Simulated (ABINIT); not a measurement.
Planning a run of ABINIT 10.8.3.22 (patched build) on KF (Pm-3m). The input:

```
acell 3*1.0 Angstrom
rprim 
  3.258955000000 0.000000000000 0.000000000000
  0.000000000000 3.258955000000 0.000000000000
  0.000000000000 0.000000000000 3.258955000000
ntypat 2
znucl 19 9
natom 2
typat 1 2
xred 
  0.000000000000 0.000000000000 0.000000000000
  0.500000000000 0.500000000000 0.500000000000
pp_dirpath "pseudos"
pseudos "K.upf, F.upf"
ecut 36
ngkpt 4 4 4
nshiftk 1
shiftk 0 0 0
kptopt 1
chksymbreak 0
istwfk *1
occopt 1
irdwfk 1
optdriver 3
nband 59
ecuteps 3.3
inclvkb 2
awtr 1
symchi 1
gwcalctyp 1
nfreqre 0
nfreqim 8
gwrpacorr 1
indata_prefix "in"
outdata_prefix "out"
tmpdata_prefix "tmp"
```

```sh
abinit run.abi > log
```

Estimate wall time and host memory on 1 MPI rank of Arm Neoverse V1, shared host.

It took 30 s; on shared hardware allow 15 s to 60 s. Peak host memory was 0.21 GiB.

[Paths, hosts, dates, memory and timing lines, banners, echoed tables and standing remarks are left out of the program output.]

[Logs are printed without paths, hosts, clocks, repeated set-up lines and the standing remarks that a program may print on its own settings, such as how far it seeks lower states.]

[Runs of the session that timed out or met a known fault of the program may be left out.]

[Hosts, paths, dates, database ids (printed as entryN), source tags and the programs' standing remarks are cut or masked in the printed files.]

[G0W0 gaps are taken among the corrected bands and points alone; a level outside them can change the order at an edge.]

[Where the unnamed code stands beside ABINIT at settings called matched, ABINIT's density can come from a denser mesh and the files from another edition; pairs whose starting gaps differed by over 0.03 eV were left out, so agreement reads better than it is.]
